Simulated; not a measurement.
# Screening in Bi2Te2Pb2S3 (P-3m1)

Wanted: ε∞ of Bi2Te2Pb2S3 (P-3m1) from perturbation theory, a sum over states and the RPA step of G0W0, with cost.

Program: an electronic-structure code. Level of theory: linear response on PBE, plane waves, PAW. Results are calculated unless marked as measured.

In doubt: the program warns that the response may not be converged on this k-mesh (step 2), which bears on dielectric and field responses.

**1. Set-up**

Symmetry: P-3m1, No. 164, trigonal system. The conventional cell has a = 4.258 Å, b = 4.258 Å, c = 16.943 Å, α = 90.00°, β = 90.00°, γ = 120.00°. Nearest to Bi lie 3 S at 3.02 Å and 3 Te at 3.04 Å. Nearest to Te lie 3 Bi at 3.04 Å. Nearest to Pb lie 6 S at 2.99 to 3.00 Å. Nearest to S lie 3 Pb at 2.99 Å and 3 Bi at 3.02 Å. S has 6 Pb at 3.00 Å nearest. Farther neighbours and most contacts between anions are not listed.

The cell and positions come from the Crystallography Open Database and are kept as given unless a step says otherwise. Spin-orbit coupling is left out unless a step names it. The default PAW set here is soft_2. Its files were made with PBE.

**2. Response to a homogeneous field**

ε∞ sets how strongly the crystal screens. Perturbation theory gives it with local fields and without a sum over empty bands.

This step: dielectric response by perturbation theory, PBE, plane waves, PAW.

Contents of input.yaml:

```yaml
crystal:
  lattice:
    - [4.25788, 0.0, 0.0]
    - [-2.12894, 3.6874322463, 0.0]
    - [0.0, 0.0, 16.9431]
  atoms:
    - { symbol: Bi, position: [0.0, 0.0, 0.19477] }
    - { symbol: Bi, position: [0.0, 0.0, 0.80523] }
    - { symbol: Te, position: [0.3333333333, 0.6666666667, 0.9106] }
    - { symbol: Te, position: [0.6666666667, 0.3333333333, 0.0894] }
    - { symbol: Pb, position: [0.3333333333, 0.6666666667, 0.60123] }
    - { symbol: Pb, position: [0.6666666667, 0.3333333333, 0.39877] }
    - { symbol: S, position: [0.3333333333, 0.6666666667, 0.29817] }
    - { symbol: S, position: [0.6666666667, 0.3333333333, 0.70183] }
    - { symbol: S, position: [0.0, 0.0, 0.5] }
kpoints:
  mp_grid: { grid: [6, 6, 2] }
hamiltonian:
  xc: pbe
scf:
  occupations: { method: fixed }
dielectric: {}
```

On the command line:

```
> dft run input.yaml --threads 3 --pin off --max-ram 64512MiB --backend cuda --events-out ev --progress --plain --runs-dir out --devices 1 --max-vram 24GiB  # rebuilt from the run's record
```

Numbers of over 12 decimals in the logs are rounded to 6 here.

The log of the run:

```text
GPUs: using 1 of 1 available (devices: 1).
Engine: dft, x86_64-unknown-linux-gnu
Pseudopotentials: kind: paw
Pseudopotential: Bi, paw, valence charge 15, recommended cutoff 420 eV (normal), Bi.paw
Pseudopotential: Te, paw, valence charge 16, recommended cutoff 420 eV (normal), Te.paw
Pseudopotential: Pb, paw, valence charge 14, recommended cutoff 420 eV (normal), Pb.paw
Pseudopotential: S, paw, valence charge 6, recommended cutoff 420 eV (normal), S.paw
Functional definition: PBE
  parameter kappa = 0.804
  parameter beta = 0.066725
  exchange = pbe_x(kappa = kappa, mu = beta*pi^2/3)
  correlation = pbe_c(beta = beta)
device memory: the entry about to start is reckoned to put 4.6 GiB on a device that reports 70.8 GiB free (of which the cap on the GPU budget leaves the run 24.0 GiB)
GPU FFT provider: cuFFT
GPU libraries: cuBLAS 13.8.2, cuFFT 12.4.0, cuSOLVER 12.3.4
Crystal: 9 atoms, lattice volume = 266.018 Å³
Basis set: ecut = 420 eV, 5175 PW (Γ), exchange–correlation on 60×60×240 points (8 copies of the dense FFT grid, shifted against one another)
Bands: 65, of which v1, the nominal top of the filled ones, is band 54 counted from 1 (53 counted from 0)
Symmetry: 12 space group operations
k-points: 26 of 72 (irreducible under 2 space group operations, time reversal used)
Non-local potential: Bi, projectors of the file, l = 0: 2, l = 1: 2, l = 2: 2, l = 3: 2
Non-local potential: Te, projectors of the file, l = 0: 2, l = 1: 2, l = 2: 2, l = 3: 2
Non-local potential: Pb, projectors of the file, l = 0: 2, l = 1: 2, l = 2: 2, l = 3: 2
Non-local potential: S, projectors of the file, l = 0: 2, l = 1: 2, l = 2: 2
PAW form: soft (Blöchl's): semilocal exchange-correlation on the pseudo side does not see the compensation charge
PAW one-centre angular grid: Bi, 590 points (default); XC on 64 Gauss nodes
PAW one-centre angular grid: Te, 590 points (default); XC on 64 Gauss nodes
PAW one-centre angular grid: Pb, 590 points (default); XC on 64 Gauss nodes
PAW one-centre angular grid: S, 110 points (default); XC on 64 Gauss nodes
Initial density: superposition of atomic densities (neutral atoms: chi_scale 0, normalization atom), corrected by the library's trained network
Initial wavefunctions: pseudopotential atomic-orbital guess
GPU buffer pool allocated for 108000 grid points (all kernels)
GPU transforms: local potential and band sums: pruned to the plane-wave sphere, on 30×30×120
Functional: x = pbe(κ = 0.804, μ = 0.219515), c = pbe(β = 0.066725)
SCF iter   1: F=—  HF=-65275.656048 eV  |F-HF|=—  |Δ(HF+E_count)|=         —  Δρ=1.04e-3  dr2=6.23e-3  ethr=1.77e-3  ⟨swp⟩=4.7  Hψ=6056  notcnv=0  defer=225
preconditioner: auto → Resta (q_TF=auto, 2.348 Å⁻¹)  ε∞=3.6  [insulator: Δε(μ)=0.380 eV  Ē_g=11.618 eV  n_scr=66 (ndim 8)  ℏωp=18.8 eV  f_vac=0.010  ε∞_Penn≈3.6]
SCF iter   2: F=—  HF=-65275.655398 eV  |F-HF|=—  |Δ(HF+E_count)|=   6.51e-4  Δρ=5.24e-4  dr2=3.28e-3  ethr=5.77e-6  ⟨swp⟩=2.9  Hψ=3477  notcnv=0  defer=234
SCF iter   3: F=—  HF=-65275.655751 eV  |F-HF|=—  |Δ(HF+E_count)|=   3.54e-4  Δρ=3.56e-4  dr2=1.66e-3  ethr=3.04e-6  ⟨swp⟩=2.1  Hψ=1888  notcnv=0  defer=234
SCF iter   4: F=—  HF=-65275.655996 eV  |F-HF|=—  |Δ(HF+E_count)|=   2.44e-4  Δρ=1.70e-4  dr2=7.02e-5  ethr=1.54e-6  ⟨swp⟩=1.7  Hψ=1641  notcnv=0  defer=225
SCF iter   5: F=—  HF=-65275.655687 eV  |F-HF|=—  |Δ(HF+E_count)|=   3.09e-4  Δρ=4.83e-5  dr2=8.64e-6  ethr=6.50e-8  ⟨swp⟩=2.0  Hψ=2194  notcnv=0  defer=134
SCF iter   6: F=—  HF=-65275.655984 eV  |F-HF|=—  |Δ(HF+E_count)|=   2.97e-4  Δρ=1.86e-5  dr2=1.73e-6  ethr=8.00e-9  ⟨swp⟩=2.0  Hψ=2296  notcnv=0  defer=107
SCF iter   7: F=—  HF=-65275.655985 eV  |F-HF|=—  |Δ(HF+E_count)|=   1.08e-6  Δρ=7.90e-6  dr2=2.09e-7  ethr=1.60e-9  ⟨swp⟩=2.0  Hψ=2044  notcnv=0  defer=107
SCF iter   8: F=—  HF=-65275.655985 eV  |F-HF|=—  |Δ(HF+E_count)|=   2.77e-7  Δρ=1.83e-6  dr2=1.71e-8  ethr=1.93e-10  ⟨swp⟩=2.0  Hψ=2210  notcnv=0  defer=107
SCF iter   9: F=—  HF=-65275.655985 eV  |F-HF|=—  |Δ(HF+E_count)|=   1.34e-8  Δρ=4.78e-7  dr2=9.66e-10  ethr=1.58e-11  ⟨swp⟩=2.0  Hψ=2224  notcnv=0  defer=107
SCF iter  10: F=-65275.655985 eV  HF=-65275.655985 eV  |F-HF|=1.46e-11  |Δ(HF+E_count)|=  9.31e-10  Δρ=1.23e-7  dr2=7.95e-11  ethr=1.00e-12  ⟨swp⟩=10.6  Hψ=8750  notcnv=0
SCF 1 converged in 10 iterations: F = -65275.655985 eV  dr2 = 7.95e-11
  greatest PAW one-centre occupation: 0.998 electrons in one spin orbital (limit 2), on the Te atom at site 2 (counted from 0), in its partial waves of l = 2
the response reads at least the filled bands of the reference SCF and the lowest empty band at each k-point, and that SCF's band table does not vouch for those bands. The notice of the band table in this run's record says why
device memory: the entry about to start is reckoned to put 0.1 GiB (of the 0.2 GiB reckoned in all, the device holds 0.2 GiB already) on a device that reports 70.5 GiB free (of which the cap on the GPU budget leaves the run 23.9 GiB)
device memory: the entry about to start is reckoned to put 3.3 GiB (of the 3.5 GiB reckoned in all, the device holds 0.2 GiB already) on a device that reports 70.6 GiB free (of which the cap on the GPU budget leaves the run 23.8 GiB)
DFPT response loops at Γ: preconditioner auto → Resta (q_TF=auto, 2.348 Å⁻¹)  ε∞=12.6 (no band partly filled); β = 1.00, the filter's whole step (`scf.mixing.beta` (0.50) is not read by the response loops at its default; to damp them type it under 1.00, their step now; it binds the ground state too); Broyden in place of MSR1
── the response to a field inside a basis, on 12×12×4 k-points: an SCF that follows is theirs, and a resumed run solves both again ──
device memory: the entry about to start is reckoned to put 1.8 GiB on a device that reports 70.5 GiB free (of which the cap on the GPU budget leaves the run 23.8 GiB)
GPU FFT provider: cuFFT
GPU libraries: cuBLAS 13.8.2, cuFFT 12.4.0, cuSOLVER 12.3.4
Bands: 55, of which v1, the nominal top of the filled ones, is band 54 counted from 1 (53 counted from 0)
k-points: 156 of 576 (irreducible under 4 space group operations)
Initial density: handed on by an earlier stage of this run
Initial wavefunctions: pseudopotential atomic-orbital guess (no wavefunctions were taken with the density)
GPU buffer pool allocated for 108000 grid points (all kernels)
GPU transforms: band sums: pruned to the plane-wave sphere, on 30×30×120
Eigensolver: Dense (156 Hₖ)
SCF iter   1: F=—  HF=-65275.193207 eV  |F-HF|=—  |Δ(HF+E_count)|=         —  Δρ=4.17e-4  dr2=5.33e-4  ethr=1.00e-1
preconditioner: auto → Resta (q_TF=auto, 2.348 Å⁻¹)  ε∞=4.5  [insulator: Δε(μ)=0.658 eV  Ē_g=10.093 eV  n_scr=66 (ndim 8)  ℏωp=18.8 eV  f_vac=0.010  ε∞_Penn≈4.5]
SCF iter   2: F=—  HF=-65275.193238 eV  |F-HF|=—  |Δ(HF+E_count)|=   3.04e-5  Δρ=2.24e-4  dr2=1.79e-4  ethr=4.93e-7
SCF iter   3: F=—  HF=-65275.193261 eV  |F-HF|=—  |Δ(HF+E_count)|=   2.36e-5  Δρ=1.25e-4  dr2=1.04e-4  ethr=1.65e-7
SCF iter   4: F=—  HF=-65275.193268 eV  |F-HF|=—  |Δ(HF+E_count)|=   6.14e-6  Δρ=3.56e-5  dr2=6.82e-6  ethr=9.65e-8
SCF iter   5: F=—  HF=-65275.193269 eV  |F-HF|=—  |Δ(HF+E_count)|=   1.31e-6  Δρ=1.14e-5  dr2=6.46e-7  ethr=6.32e-9
SCF iter   6: F=-65275.193269 eV  HF=-65275.193269 eV  |F-HF|=8.45e-8  |Δ(HF+E_count)|=   3.27e-7  Δρ=4.98e-6  dr2=7.83e-8  ethr=5.98e-10
SCF 1 converged in 6 iterations: F = -65275.193269 eV  dr2 = 7.83e-8
  greatest PAW one-centre occupation: 0.998 electrons in one spin orbital (limit 2), on the Te atom at site 3 (counted from 0), in its partial waves of l = 2
device memory: the entry about to start is reckoned to put 0.1 GiB (of the 1.3 GiB reckoned in all, the device holds 1.2 GiB already) on a device that reports 68.9 GiB free (of which the cap on the GPU budget leaves the run 22.8 GiB)
device memory: the entry about to start is reckoned to put 10.7 GiB (of the 10.7 GiB reckoned in all, the device holds 0.1 GiB already) on a device that reports 70.1 GiB free (of which the cap on the GPU budget leaves the run 23.6 GiB)
DFPT response loops at Γ: preconditioner auto → Resta (q_TF=auto, 2.348 Å⁻¹)  ε∞=9.6 (no band partly filled); β = 1.00, the filter's whole step (`scf.mixing.beta` (0.50) is not read by the response loops at its default; to damp them type it under 1.00, their step now; it binds the ground state too); Broyden in place of MSR1
WARN: field response: inside a basis, on 12×12×4 points, no mesh in reach settles it: take ε∞, Z* and everything formed from them with what they may err, as stated (eps_inf_uncertainty, zstar_uncertainty_e), and compare with field_mesh: kpoints on a denser kpoints.mp_grid
SCF converged after 10 iterations
Free energy (F): -65275.655985 eV
Harris-Foulkes:  -65275.655985 eV  (|F-HF|=1.46e-11)
Internal energy: -65275.655985 eV  (E = F + TS)
E sigma→0 (E₀):  -65275.655985 eV
Fermi energy:    8.308415 eV
--- Per-component energies (eV) ---
  E_band       = -886.508651
  E_kinetic    = 1854.578812
  E_local      = -8708.243013  (includes V_loc(G=0)·N_el)
  E_nonlocal   = 1288.235602
  E_hartree    = 3855.371181
  E_xc         = -1285.502825
  E_vxc        = -1024.901363  (∫ρ·V_xc dr)
  E_paw        = -53256.924020  (= ΣΔE_a)
  E_vpaw       = -2006.920211  (= ΣTr[D̂ρ^β])
  E_aug_tail   = -0.001145  (compensation charges beyond the density's cutoff)
  E_ewald      = -9023.170577
  E_smearing   = -0.000000  (= −TS)
  E_closure    = 0.000000  (closes the sum)
  Σ components = -65275.655985   (vs F -65275.655985, Δ=0.00e0)
--- Band table (eV; the first three rows and the last of 26) ---
  k-point 0: bands = [... 50 lower, 7.4514, 7.4900, 7.4900, 8.3084, 8.6890, 9.5977, 9.7853, 9.7853, ... 7 higher]
  k-point 1: bands = [... 50 lower, 7.4781, 7.4781, 7.7268, 7.9900, 9.0667, 9.3259, 9.9196, 9.9196, ... 7 higher]
  k-point 2: bands = [... 50 lower, 7.3181, 7.3688, 7.4101, 7.9640, 9.4459, 9.8328, 10.1977, 10.4181, ... 7 higher]
  k-point 25: bands = [... 50 lower, 6.7327, 7.0999, 7.5770, 7.6136, 9.8272, 10.0128, 10.3780, 10.7082, ... 7 higher]
--- Dielectric response (ions clamped): 3 representative field directions + reference, inside a basis on a mesh of 576 k-points (Σ response iterations 18) ---
  ε∞ (high-frequency dielectric tensor):
       20.088104     0.000000     0.000000
        0.000000    20.088104    -0.000000
        0.000000     0.000000    16.064928
  Born effective charges Z* (e; rows j = field, columns β = displacement):
    site 0:
         5.91640    0.00000    0.00000
         0.00000    5.91640    0.00000
         0.00000    0.00000    2.81651
    site 1:
         5.91640   -0.00000    0.00000
        -0.00000    5.91640    0.00000
         0.00000    0.00000    2.81651
    site 2:
        -2.84555   -0.00000   -0.00000
         0.00000   -2.84555   -0.00000
        -0.00000    0.00000   -0.86438
    site 3:
        -2.84555   -0.00000   -0.00000
         0.00000   -2.84555   -0.00000
        -0.00000    0.00000   -0.86438
    site 4:
         4.75233   -0.00000    0.00000
         0.00000    4.75233    0.00000
         0.00000    0.00000    4.35214
    site 5:
         4.75233   -0.00000    0.00000
         0.00000    4.75233    0.00000
         0.00000    0.00000    4.35214
    site 6:
        -5.40439    0.00000   -0.00000
        -0.00000   -5.40439   -0.00000
        -0.00000   -0.00000   -4.13436
    site 7:
        -5.40439    0.00000   -0.00000
        -0.00000   -5.40439   -0.00000
        -0.00000   -0.00000   -4.13436
    site 8:
        -4.83756    0.00000   -0.00000
        -0.00000   -4.83756   -0.00000
        -0.00000    0.00000   -4.33983
  Z* charge neutrality: 2.774e-2 e pre-enforcement
  solved inside a basis spanned on kpoints, on 12×12×4 k-points, which do not settle them: ε∞ is read to err by 3.4e-1, Z* by 1.0e-1 e (field_mesh: kpoints solves on kpoints); Z* is corrected for what the basis lacks
```

Wall time 97 s (1 × NVIDIA H100 80GB HBM3 (shared by 3 runs) with 3 threads of AMD EPYC 7R13 (Zen 3), shared host); peak memory 10 GiB.

In the SCF lines HF is the Harris–Foulkes energy and dr2 the Hartree energy of the density residual, in eV; the loop may stop once dr2 is under the threshold and the program's other checks hold. Hψ counts applications of the Hamiltonian.

Numbers from this step:

```
stated error of ε∞ : 0.34
```

One over ε∞ averages 0.05, well under the quarter of exact exchange in PBE0, which by this rule of thumb may open the gap too far.

High-frequency dielectric tensor:

```
20.09  0.00  0.00
 0.00 20.09  0.00
 0.00  0.00 16.06
```

Born effective charge (e), principal values of the symmetric part by kind of site:

```
atom  atoms with these values    low  middle   high   mean
 Bi1                        2   2.82    5.92   5.92   4.88
 Te3                        2  -2.85   -2.85  -0.86  -2.19
 Pb5                        2   4.35    4.75   4.75   4.62
  S7                        2  -5.40   -5.40  -4.13  -4.98
  S9                        1  -4.84   -4.84  -4.34  -4.67
```

In full for S7:

```
-5.40  0.00  0.00
 0.00 -5.40  0.00
 0.00  0.00 -4.13
```

**3. Independent-particle spectrum**

The independent-particle spectrum shows where the oscillator strength lies, before excitons and local fields.

This step: independent-particle optics on PBE, plane waves, PAW.

Edit input.yaml of step 2 so:

```diff
@@ -21,2 +21,4 @@
   occupations: { method: fixed }
-dielectric: {}
+  n_extra_bands: 182
+output:
+  optics: { e_range: [0, 25], de: 0.1, sigma: 0.2 }
```

The log of the run:

```text
[...]
GPUs: using 1 of 1 available (devices: 1).
[...]
GPU FFT provider: cuFFT
GPU libraries: cuBLAS 13.8.2, cuFFT 12.4.0, cuSOLVER 12.3.4
Crystal: 9 atoms, lattice volume = 266.018 Å³
Basis set: ecut = 420 eV, 5175 PW (Γ)
Bands: 236, of which v1, the nominal top of the filled ones, is band 54 counted from 1 (53 counted from 0)
Symmetry: 12 space group operations
[...]
k-points: 14 of 72
[...]
GPU buffer pool allocated for 108000 grid points (all kernels)
[...]
SCF iter   1: F=—  HF=-65275.656944 eV  |F-HF|=—  |Δ(HF+E_count)|=         —  Δρ=1.27e-3  dr2=1.28e-2  ethr=1.77e-3  ⟨swp⟩=4.8  Hψ=11123  notcnv=0  defer=2518
[...]
SCF iter  14: F=-65275.656056 eV  HF=-65275.656056 eV  |F-HF|=1.46e-11  |Δ(HF+E_count)|=  2.18e-11  Δρ=9.52e-9  dr2=4.66e-13  ethr=1.00e-12  ⟨swp⟩=1.0  Hψ=4213  notcnv=0
SCF 1 converged in 14 iterations: F = -65275.656056 eV  dr2 = 4.66e-13
[...]
Optics k sum: 0 of 14 k-points
Optics k sum: 1 of 14 k-points
[...]
Optics k sum: 14 of 14 k-points
[...]
SCF converged after 14 iterations
Free energy (F): -65275.656056 eV
[...]
Internal energy: -65275.656056 eV  (E = F + TS)
E sigma→0 (E₀):  -65275.656056 eV
Fermi energy:    8.308420 eV
[...]
--- Band table (eV; the first three rows and the last of 14) ---
  k-point 0: bands = [... 50 lower, 7.4515, 7.4900, 7.4900, 8.3084, 8.6890, 9.5977, 9.7853, 9.7853, ... 178 higher]
  k-point 1: bands = [... 50 lower, 7.4781, 7.4781, 7.7268, 7.9900, 9.0667, 9.3259, 9.9196, 9.9196, ... 178 higher]
  k-point 2: bands = [... 50 lower, 7.3181, 7.3688, 7.4101, 7.9640, 9.4460, 9.8328, 10.1977, 10.4181, ... 178 higher]
  k-point 13: bands = [... 50 lower, 7.0392, 7.0458, 7.1604, 7.1604, 10.2756, 10.2756, 10.6729, 10.9986, ... 178 higher]
```

It took 89 s on 1 × NVIDIA H100 80GB HBM3 (shared by 3 runs) with 3 threads; peak memory 2.8 GiB; 3.5 min of CPU time.

Numbers from this step:

- ε∞ without local fields (xx, yy, zz): 20.96, 20.96, 19.52
- electrons in the f-sum (xx, yy, zz): 106.2, 106.2, 106.4
- bands in the explicit sum (the static value is completed to all bands): 236

The sum gives ε∞ = 20.96 and 19.52 without local fields.

The ε₂ has structure finer than the step of the table below, so its rows give means over 1 eV, whole bins alone (the curve runs from 0 to 25 eV). Peaks (eV: height): xx=yy 2.4: 45.8; zz 2.6: 47.5.

Independent particles, no local fields, Gaussian width 0.2 eV. Table of ε₂ by photon energy; means over each step:

```
photon energy (eV)  xx=yy     zz
                 1   2.59   2.90
                 2   29.7   18.7
                 3   26.7   33.3
                 4   9.19   9.84
                 5   3.71   3.50
                 6   2.43   2.47
                 7   3.61   3.45
                 8   3.81   4.18
                 9   2.45   2.64
                10   1.79   1.89
                11   1.54   1.49
                12   1.19   1.09
                13  0.846  0.824
                14  0.630  0.631
                15  0.489  0.456
                16  0.344  0.332
                17  0.254  0.244
                18  0.289  0.283
                19  0.317  0.307
                20  0.293  0.299
                21  0.340  0.335
                22  0.178  0.160
                23  0.138  0.135
                24  0.164  0.182
```

(Continued in part 2 of 2.)

[Paths, hosts, dates, memory and timing lines, banners, echoed tables and standing remarks are left out of the program output.]

[Logs are printed without paths, hosts, clocks, repeated set-up lines and the standing remarks that a program may print on its own settings, such as how far it seeks lower states.]

[Runs of the session that timed out or met a known fault of the program may be left out.]

[Cells called generated may have been cut or substituted from an entry of the Crystallography Open Database or the Materials Project.]

[Hosts, paths, dates, database ids (printed as entryN), source tags and the programs' standing remarks are cut or masked in the printed files.]
